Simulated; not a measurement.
# V_B (+1) in a 54-atom cell of BP (F-43m)

Wanted: the geometry of V_B at charge +1 in BP (F-43m), and the states that it brings. We take a cell of 54 host atoms with 1 B taken out.

Main program and level: unnamed code; plane-wave PAW DFT, r2SCAN; relaxation and single points of a defect supercell at fixed charge in a uniform background.

## 1. Starting point

The cell holds 53 atoms: 26 B and 27 P. Cell: a = 9.479 Å, b = 9.479 Å, c = 9.479 Å, α = 60.0°, β = 60.0°, γ = 60.0°. It derives from BP (space group F-43m). Nearest the centre at fractional (0.667, 0.333, 0.667): P22 at 1.93 Å, P40 at 1.93 Å, P28 at 1.93 Å, P24 at 1.93 Å, B41 at 3.16 Å, B37 at 3.16 Å, B35 at 3.16 Å, B43 at 3.16 Å. The cell carries charge +1.

As a file:

```xyz
53
Lattice="0.0000 6.7025 6.7025 6.7025 0.0000 6.7025 6.7025 6.7025 0.0000" Properties=species:S:1:pos:R:3 pbc="T T T"
B     0.0000    0.0000    0.0000
P     3.3512    3.3512    3.3512
B     2.2342    2.2342    0.0000
P     5.5854    5.5854    3.3512
B     4.4683    4.4683    0.0000
P     7.8196    7.8196    3.3512
B     2.2342    0.0000    2.2342
P     5.5854    3.3512    5.5854
B     4.4683    2.2342    2.2342
P     7.8196    5.5854    5.5854
B     6.7025    4.4683    2.2342
P    10.0537    7.8196    5.5854
B     4.4683    0.0000    4.4683
P     7.8196    3.3512    7.8196
B     6.7025    2.2342    4.4683
P    10.0537    5.5854    7.8196
B     8.9367    4.4683    4.4683
P    12.2879    7.8196    7.8196
B     0.0000    2.2342    2.2342
P     3.3512    5.5854    5.5854
B     2.2342    4.4683    2.2342
P     5.5854    7.8196    5.5854
B     4.4683    6.7025    2.2342
P     7.8196   10.0537    5.5854
B     2.2342    2.2342    4.4683
P     5.5854    5.5854    7.8196
B     4.4683    4.4683    4.4683
P     7.8196    7.8196    7.8196
B     6.7025    6.7025    4.4683
P    10.0537   10.0537    7.8196
B     4.4683    2.2342    6.7025
P     7.8196    5.5854   10.0537
B     6.7025    4.4683    6.7025
P    10.0537    7.8196   10.0537
B     8.9367    6.7025    6.7025
P    12.2879   10.0537   10.0537
B     0.0000    4.4683    4.4683
P     3.3512    7.8196    7.8196
B     2.2342    6.7025    4.4683
P     5.5854   10.0537    7.8196
B     4.4683    8.9367    4.4683
P     7.8196   12.2879    7.8196
B     2.2342    4.4683    6.7025
P     5.5854    7.8196   10.0537
B     4.4683    6.7025    6.7025
P     7.8196   10.0537   10.0537
P    10.0537   12.2879   10.0537
B     4.4683    4.4683    8.9367
P     7.8196    7.8196   12.2879
B     6.7025    6.7025    8.9367
P    10.0537   10.0537   12.2879
B     8.9367    8.9367    8.9367
P    12.2879   12.2879   12.2879
```

Screening for the image-charge correction: ε∞ = 9.31, ε0 = 9.42, computed on the host (DFPT, PBEsol, on the r2SCAN cell), and a cell off the functional's own equilibrium shifts the ionic part.

The relaxed host is scaled by −1.5 % along all axes; the dielectric constants are those of the unstrained host.

The cell's shortest repeat is 9.5 Å.

## 2. Relaxation, r2SCAN

Random displacements of about 0.05 Å break the site symmetry at the start, so that the relaxation can reach a distorted minimum if there is one. Forces are taken on a 2×2×2 shifted mesh. The cell holds 1 electron fewer than the neutral one, with a uniform background that keeps it neutral on the whole.

Contents of qp1.relax/input.yaml:

```yaml
crystal:
  lattice:
    - [0.0, 2.23416263, 2.23416263]
    - [2.23416263, 0.0, 2.23416263]
    - [2.23416263, 2.23416263, 0.0]
  atoms:
    - { symbol: B, position: [0.0, 0.0, 0.0] }
    - { symbol: P, position: [0.75, 0.75, 0.75] }
  supercell: [3, 3, 3]
  defects: [{ vacancy: 46 }]
total_charge: 1
basis:
  ecutwfc: 500
  xc_grid: 2
hamiltonian:
  xc: r2scan
  pseudopotentials: { kind: paw, paw: { folder: soft_1 } }
kpoints:
  mp_grid: { grid: [2, 2, 2], shift: [0.5, 0.5, 0.5] }
scf:
  occupations: { method: fixed }
  max_iter: 80
output:
  forces: true
  charged_corrections: { epsilon: 9.31, static_epsilon: 9.42 }
relax:
  f_tol: 0.02
  max_steps: 80
  random_displacement: { amplitude: 0.05, seed: 8800 }
checkpoint:
  write: "../qp1.relax.run"
  compress: false
  write_wavefunctions: true
  write_every: 100000
```

Started as:

```console
$ dft run input.yaml --threads 4 --pin off --max-ram 7536MiB --backend cpu --events-out ev --progress --plain --runs-dir out
```

Numbers of over 12 decimals in the logs are rounded to 6 here.

The log of the run:

```text
[... repeated set-up lines and file paths are left out, and long positions are rounded to six places ...]
Engine: dft, aarch64-unknown-linux-gnu
Pseudopotentials: kind: paw
Pseudopotential: B, paw, valence charge 3, recommended cutoff 500 eV (meta_gga), soft_1/B.paw
Pseudopotential: P, paw, valence charge 5, recommended cutoff 500 eV (meta_gga), soft_1/P.paw
Functional definition: r2SCAN
  parameter k0 = 0.174
  parameter k1 = 0.065
  parameter a1 = 4.9479
  exchange = r2scan_x(k0 = k0, k1 = k1, a1 = a1)
  correlation = r2scan_c
Crystal: 53 atoms, lattice volume = 602.196 Å³
Basis set: ecut = 500 eV, 15353 PW (Γ), exchange–correlation on 144×144×144 points (8 copies of the dense FFT grid, shifted against one another)
Bands: 159, of which v1, the nominal top of the filled ones, is band 106 counted from 1 (105 counted from 0)
Symmetry: 1 space group operations
k-points: 4 of 8 (time reversal used)
Non-local potential: B, projectors of the file, l = 0: 2, l = 1: 2, l = 2: 1
Non-local potential: P, projectors of the file, l = 0: 2, l = 1: 2, l = 2: 1
PAW form: soft (Blöchl's): semilocal exchange-correlation on the pseudo side does not see the compensation charge
PAW frozen core: B, regenerated for the run's functional (the file was generated under x = pbe(κ = 0.804, μ = 0.219515), c = pbe(β = 0.066725))
PAW frozen core: P, regenerated for the run's functional (the file was generated under x = pbe(κ = 0.804, μ = 0.219515), c = pbe(β = 0.066725))
PAW one-centre angular grid: B, 302 points (default); XC on 223 of its mesh's 2233 points in the sphere
PAW one-centre angular grid: P, 302 points (default); XC on 160 Gauss nodes
Initial density: superposition of atomic densities (chi_scale 0.1, normalization cell, long waves kept (reshape's long-wave potential 0.02 eV rms))
Initial wavefunctions: pseudopotential atomic-orbital guess
Functional: x = r2scan, c = r2scan; τ floored in thin density (d = 2e-4 eV/Å³)
SCF iter   1: F=—  HF=-24610.357435 eV  |F-HF|=—  |Δ(HF+E_count)|=         —  Δρ=9.22e-2  dr2=5.95e1  dr2_τ=6.31e0  ethr=3.10e-3  ⟨swp⟩=5.0  Hψ=2266  notcnv=0  defer=199
preconditioner: auto → Resta (q_TF=auto, 2.293 Å⁻¹)  ε∞=4.5  [insulator: Δε(μ)=0.214 eV  Ē_g=11.838 eV  n_scr=112 (ndim 8)  ℏωp=22.0 eV  f_vac=0.000  ε∞_Penn≈4.5]
SCF iter   2: F=—  HF=-24598.753454 eV  |F-HF|=—  |Δ(HF+E_count)|=    1.16e1  Δρ=4.45e-2  dr2=1.17e1  dr2_τ=2.75e-1  ethr=3.10e-3  ⟨swp⟩=3.0  Hψ=1108  notcnv=0  defer=204
SCF iter   3: F=—  HF=-24597.501285 eV  |F-HF|=—  |Δ(HF+E_count)|=    1.25e0  Δρ=9.56e-3  dr2=5.80e-1  dr2_τ=1.65e-2  ethr=3.10e-3  ⟨swp⟩=3.0  Hψ=1100  notcnv=0  defer=204
SCF iter   4: F=—  HF=-24597.532755 eV  |F-HF|=—  |Δ(HF+E_count)|=   3.15e-2  Δρ=1.51e-3  dr2=1.58e-2  dr2_τ=1.00e-3  ethr=2.74e-4  ⟨swp⟩=3.0  Hψ=887  notcnv=0  defer=204
SCF iter   5: F=—  HF=-24597.537048 eV  |F-HF|=—  |Δ(HF+E_count)|=   4.29e-3  Δρ=5.41e-4  dr2=3.91e-3  dr2_τ=1.41e-4  ethr=7.47e-6  ⟨swp⟩=3.5  Hψ=969  notcnv=0  defer=204
SCF iter   6: F=—  HF=-24597.536662 eV  |F-HF|=—  |Δ(HF+E_count)|=   3.86e-4  Δρ=1.37e-4  dr2=1.03e-4  dr2_τ=6.38e-6  ethr=1.84e-6  ⟨swp⟩=2.0  Hψ=733  notcnv=0  defer=204
SCF iter   7: F=-24597.536695 eV  HF=-24597.536697 eV  |F-HF|=1.46e-6  |Δ(HF+E_count)|=   3.45e-5  Δρ=2.82e-5  dr2=5.30e-6  dr2_τ=3.25e-7  ethr=4.72e-9  ⟨swp⟩=3.8  Hψ=2398  notcnv=0
SCF 1 converged in 7 iterations: F = -24597.536695 eV  dr2 = 5.30e-6
  greatest PAW one-centre occupation: 0.783 electrons in one spin orbital (limit 2), on the P atom at site 23 (counted from 0), in its partial waves of l = 0
relax step   1: F+E_penalty+E_count = -24597.53669530 eV  Δ(F+E_penalty+E_count) = +0.000e0 eV  max|allowed force component| = 1.739e0 eV/Å  Δτ_max = 0.0000 Å  (7 SCF iters, dr2 threshold 1.00e-5 eV, accepted)
[... the SCF cycles and remarks between the steps are left out from here to the last step ...]
relax step   2: F+E_penalty+E_count = -24598.85979015 eV  Δ(F+E_penalty+E_count) = -1.323e0 eV  max|allowed force component| = 9.827e-1 eV/Å  Δτ_max = 0.0614 Å  (5 SCF iters, dr2 threshold 1.00e-4 eV, accepted)
relax step   3: F+E_penalty+E_count = -24599.15960756 eV  Δ(F+E_penalty+E_count) = -2.998e-1 eV  max|allowed force component| = 4.012e-1 eV/Å  Δτ_max = 0.1689 Å  (5 SCF iters, dr2 threshold 6.04e-5 eV, accepted)
relax step   4: F+E_penalty+E_count = -24599.23341276 eV  Δ(F+E_penalty+E_count) = -7.381e-2 eV  max|allowed force component| = 6.966e-2 eV/Å  Δτ_max = 0.1655 Å  (5 SCF iters, dr2 threshold 2.68e-5 eV, accepted)
relax step   5: F+E_penalty+E_count = -24599.22832593 eV  Δ(F+E_penalty+E_count) = +5.087e-3 eV  max|allowed force component| = 1.442e-1 eV/Å  Δτ_max = 0.0483 Å  (6 SCF iters, rejected (line search))
SCF iter   1: F=—  HF=-24599.233017 eV  |F-HF|=—  |Δ(HF+E_count)|=         —  Δρ=7.80e-4  dr2=3.94e-3  dr2_τ=2.19e-3  ethr=1.60e-5  ⟨swp⟩=6.0  Hψ=1314  notcnv=0  defer=204
SCF iter   2: F=—  HF=-24599.235714 eV  |F-HF|=—  |Δ(HF+E_count)|=   2.70e-3  Δρ=4.19e-4  dr2=7.91e-4  dr2_τ=9.15e-6  ethr=1.86e-6  ⟨swp⟩=2.0  Hψ=1023  notcnv=0  defer=204
SCF iter   3: F=—  HF=-24599.235691 eV  |F-HF|=—  |Δ(HF+E_count)|=   2.35e-5  Δρ=7.37e-5  dr2=2.38e-5  dr2_τ=9.08e-7  ethr=3.73e-7  ⟨swp⟩=2.2  Hψ=756  notcnv=0  defer=204
SCF iter   4: F=—  HF=-24599.235524 eV  |F-HF|=—  |Δ(HF+E_count)|=   1.67e-4  Δρ=1.82e-5  dr2=2.22e-6  dr2_τ=1.39e-7  ethr=1.12e-8  ⟨swp⟩=2.2  Hψ=847  notcnv=0  defer=204
SCF iter   5: F=—  HF=-24599.235525 eV  |F-HF|=—  |Δ(HF+E_count)|=   5.36e-7  Δρ=4.61e-6  dr2=1.63e-7  dr2_τ=6.10e-9  ethr=1.05e-9  ⟨swp⟩=3.0  Hψ=878  notcnv=0  defer=204
SCF iter   6: F=-24599.235525 eV  HF=-24599.235525 eV  |F-HF|=9.97e-10  |Δ(HF+E_count)|=   8.06e-8  Δρ=1.31e-6  dr2=1.69e-8  dr2_τ=6.75e-10  ethr=4.72e-11  ⟨swp⟩=5.0  Hψ=1814  notcnv=0
SCF 6 converged in 6 iterations: F = -24599.235525 eV  dr2 = 1.69e-8
relax step   6: F+E_penalty+E_count = -24599.23552473 eV  Δ(F+E_penalty+E_count) = -2.112e-3 eV  max|allowed force component| = 8.409e-3 eV/Å  Δτ_max = 0.0144 Å  (6 SCF iters, accepted)
NSCF: frozen V_eff on 4 k-points
the band table was solved once a step of the walk had ended and its energy, with any forces and stress, was formed, with the checks that follow a solve (3861 applications of the Hamiltonian). They found nothing against the state; [...]
iter 1 solved again at ethr=8.01e-12 eV; its pass at ethr=3.10e-3 eV (dr2=1.70e-8 eV) is discarded
SCF iter   1: F=—  HF=-24599.235525 eV  |F-HF|=—  |Δ(HF+E_count)|=         —  Δρ=1.31e-6  dr2=1.69e-8  dr2_τ=6.76e-10  ethr=8.01e-12  ⟨swp⟩=1.0  Hψ=1768  notcnv=0
SCF iter   2: F=-24599.235525 eV  HF=-24599.235525 eV  |F-HF|=2.75e-9  |Δ(HF+E_count)|=   3.41e-9  Δρ=7.71e-7  dr2=3.81e-9  dr2_τ=7.13e-11  ethr=7.99e-12  ⟨swp⟩=4.0  Hψ=1351  notcnv=0
SCF 7 converged in 2 iterations: F = -24599.235525 eV  dr2 = 3.81e-9
NSCF: frozen V_eff on 4 k-points
the band table was solved once a step of the walk had ended and its energy, with any forces and stress, was formed, with the checks that follow a solve (2421 applications of the Hamiltonian). They found nothing against the state; [...]
SCF converged after 2 iterations
Free energy (F): -24599.235525 eV
Harris-Foulkes:  -24599.235525 eV  (|F-HF|=2.75e-9)
Internal energy: -24599.235525 eV  (E = F + TS)
E sigma→0 (E₀):  -24599.235525 eV
Fermi energy:    9.719820 eV
--- Per-component energies (eV) ---
  E_band       = 562.498531
  E_kinetic    = 3239.787160
  E_local      = -1615.532681  (includes V_loc(G=0)·N_el)
  E_nonlocal   = 1045.930525
  E_hartree    = 471.699636
  E_xc         = -2712.715952
  E_vxc        = -2907.385716  (∫ρ·V_xc dr)
  E_paw        = -17354.615023  (= ΣΔE_a)
  E_vpaw       = -275.673417  (= ΣTr[D̂ρ^β])
  E_aug_tail   = 0.000007  (compensation charges beyond the density's cutoff)
  E_vtau       = 131.973592  (kinetic-family band-sum trace: ∫τ·v_τ [+ j·A + Jᵃ·Aᵃ] dr)
  E_ewald      = -7670.856958
  E_core_change = -2.932238  (= ΣΔE_core)
  E_smearing   = -0.000000  (= −TS)
  E_closure    = 0.000000  (closes the sum)
  E_deformation_potential = 16.774500  (in the stress; not in F)
  Σ components = -24599.235525   (vs F -24599.235525, Δ=0.00e0)
--- Forces (eV/Å), atoms counted from 1 ---
  atom   1  B     -0.00153435     0.00044295    -0.00121909
  atom   2  P     -0.00191742     0.00512404     0.00064270
  [... 2 atoms left out ...]
  atom   5  B     -0.00288753     0.00335044    -0.00308341
  [... 5 atoms left out ...]
  atom  11  B     -0.00164907     0.00039033     0.00434388
  [... 10 atoms left out ...]
  atom  22  P     -0.00386322    -0.00478913    -0.00582523
  [... 1 atom left out ...]
  atom  24  P     -0.00173293    -0.00365205     0.00743374
  atom  25  B      0.00486272    -0.00290894    -0.00398735
  [... 2 atoms left out ...]
  atom  28  P      0.00223683    -0.00034735    -0.00197650
  [... 6 atoms left out ...]
  atom  35  B     -0.00067384     0.00088143    -0.00179346
  [... 4 atoms left out ...]
  atom  40  P      0.00515069     0.00011514    -0.00130541
  [... 2 atoms left out ...]
  atom  43  B      0.00524326     0.00119597    -0.00285607
  [... 8 atoms left out ...]
  atom  52  B      0.00098947     0.00153677     0.00032335
  [... 1 atom left out ...]
  max |Σ_I F_I| component: 1.25e-3 eV/Å
--- Charged-cell corrections in eV (Makov–Payne, q = +1.000 e, ε = 9.420) ---
  F (periodic)     = -24599.235525  (uncorrected; the corrections below are reported, never added to it)
  E_corr1          = +0.261415  (monopole, q²α_M/2εL)
  F Makov-Payne    = -24598.974109  (F + E_corr1; no measured alignment; for a localised charge, not one spread in a band: unchecked)
  no potential alignment in this run, which stands beside a crystal: run the host's input off dft write-host-input, and read the two finished runs by dft place-levels (neither reads a slab, a wire or a sheet, whose cell leaves a vacuum)
--- Band table (eV) ---
  k-point 0: bands = ["-6.8309", "-5.7696", "-5.1082", "-5.1081", [... 151 left out ...] "15.7693", "16.1123", "16.1124", "16.1270"]
  k-point 1: bands = ["-6.4784", "-6.1184", "-5.7523", "-5.4403", [... 151 left out ...] "16.0313", "16.1762", "16.1896", "16.2609"]
  [... further k-points left out ...]
--- Relaxed structure (6 steps of the walk, 5 accepted, 0 SCFs on fresh bases) ---
  F+E_penalty+E_count = -24599.23552473 eV   max|allowed force component| = 8.409e-3 eV/Å
  atoms:
    - { symbol: B, position: [-0.000474, -5.345990133139375e-6, -8.991934871872918e-5] }
    - { symbol: P, position: [0.250452, 0.249088, 0.250867] }
    [... 2 atoms left out ...]
    - { symbol: B, position: [-0.003232, 0.000674, 0.667661] }
    [... 5 atoms left out ...]
    - { symbol: B, position: [-0.003010, 0.334296, 0.667701] }
    [... 10 atoms left out ...]
    - { symbol: P, position: [0.579918, 0.246867, 0.580292] }
    [... 1 atom left out ...]
    - { symbol: P, position: [0.581882, 0.248882, 0.920560] }
    - { symbol: B, position: [0.333644, 0.334281, -0.002831] }
    [... 2 atoms left out ...]
    - { symbol: P, position: [0.581992, 0.586982, 0.582329] }
    [... 6 atoms left out ...]
    - { symbol: B, position: [0.333659, 0.663753, 0.667681] }
    [... 4 atoms left out ...]
    - { symbol: P, position: [0.920061, 0.248945, 0.582287] }
    [... 2 atoms left out ...]
    - { symbol: B, position: [0.667327, 0.334291, -0.002619] }
    [... 8 atoms left out ...]
    - { symbol: B, position: [0.667328, 0.663982, 0.667695] }
    [... 1 atom left out ...]
```

Run time: 2.5 min. Hardware: 4 threads of Arm Neoverse V1, shared host; peak memory 2.8 GiB; 9.5 min of CPU time.

Step by step:

| step | energy less that of the first step (eV) | largest force component (eV/Å) |
| --- | --- | --- |
| 1 | 0.0000 | 1.7385 |
| 2 | -1.3231 | 0.9827 |
| 3 | -1.6229 | 0.4012 |
| 4 | -1.6967 | 0.0697 |
| 5 | -1.6916 | 0.1442 |
| 6 | -1.6988 | 0.0084 |

Relaxation step 5 was tried and not accepted.

The atoms that moved most (Å, from the sites as typed, ahead of the random displacement, the mean shift of all atoms taken out):

| atom | dx | dy | dz | length |
| --- | --- | --- | --- | --- |
| P22 | -0.040 | -0.040 | -0.040 | 0.069 |
| P24 | 0.020 | 0.020 | -0.013 | 0.031 |
| P40 | -0.013 | 0.019 | 0.020 | 0.030 |
| P28 | 0.019 | -0.012 | 0.019 | 0.030 |
| B50 | -0.014 | 0.012 | -0.011 | 0.022 |
| B35 | -0.011 | 0.012 | -0.014 | 0.022 |
| B5 | 0.012 | -0.012 | -0.013 | 0.022 |
| B9 | 0.012 | -0.013 | -0.011 | 0.022 |

The largest force component ends at 0.0084 eV/Å, within the tolerance of 0.02 eV/Å. The energy fell by 1.70 eV, counted from the randomly displaced start.

The atoms nearest to the centre after the run:

| atom | distance (Å) |
| --- | --- |
| P40 | 1.961 |
| P28 | 1.963 |
| P24 | 1.965 |
| P22 | 2.009 |
| B11 | 3.141 |
| B9 | 3.141 |
| B5 | 3.141 |
| B52 | 3.142 |
| B43 | 3.142 |
| B50 | 3.142 |
| B37 | 3.143 |
| B35 | 3.144 |
| B25 | 3.145 |
| B45 | 3.153 |
| B41 | 3.154 |
| B29 | 3.155 |

[end of part 1 of 2]

[Logs are printed without paths, hosts, clocks, repeated set-up lines and the standing remarks that a program may print on its own settings, such as how far it seeks lower states.]

[Hosts, paths, dates, database ids (printed as entryN), source tags and the programs' standing remarks are cut or masked in the printed files.]

[A defect's name tells the site on which it was built; relaxed atoms can leave that site.]

[For some hosts the program warned that the k-mesh of the response run may be too coarse for force constants and the static dielectric constant; such warnings are not shown here.]
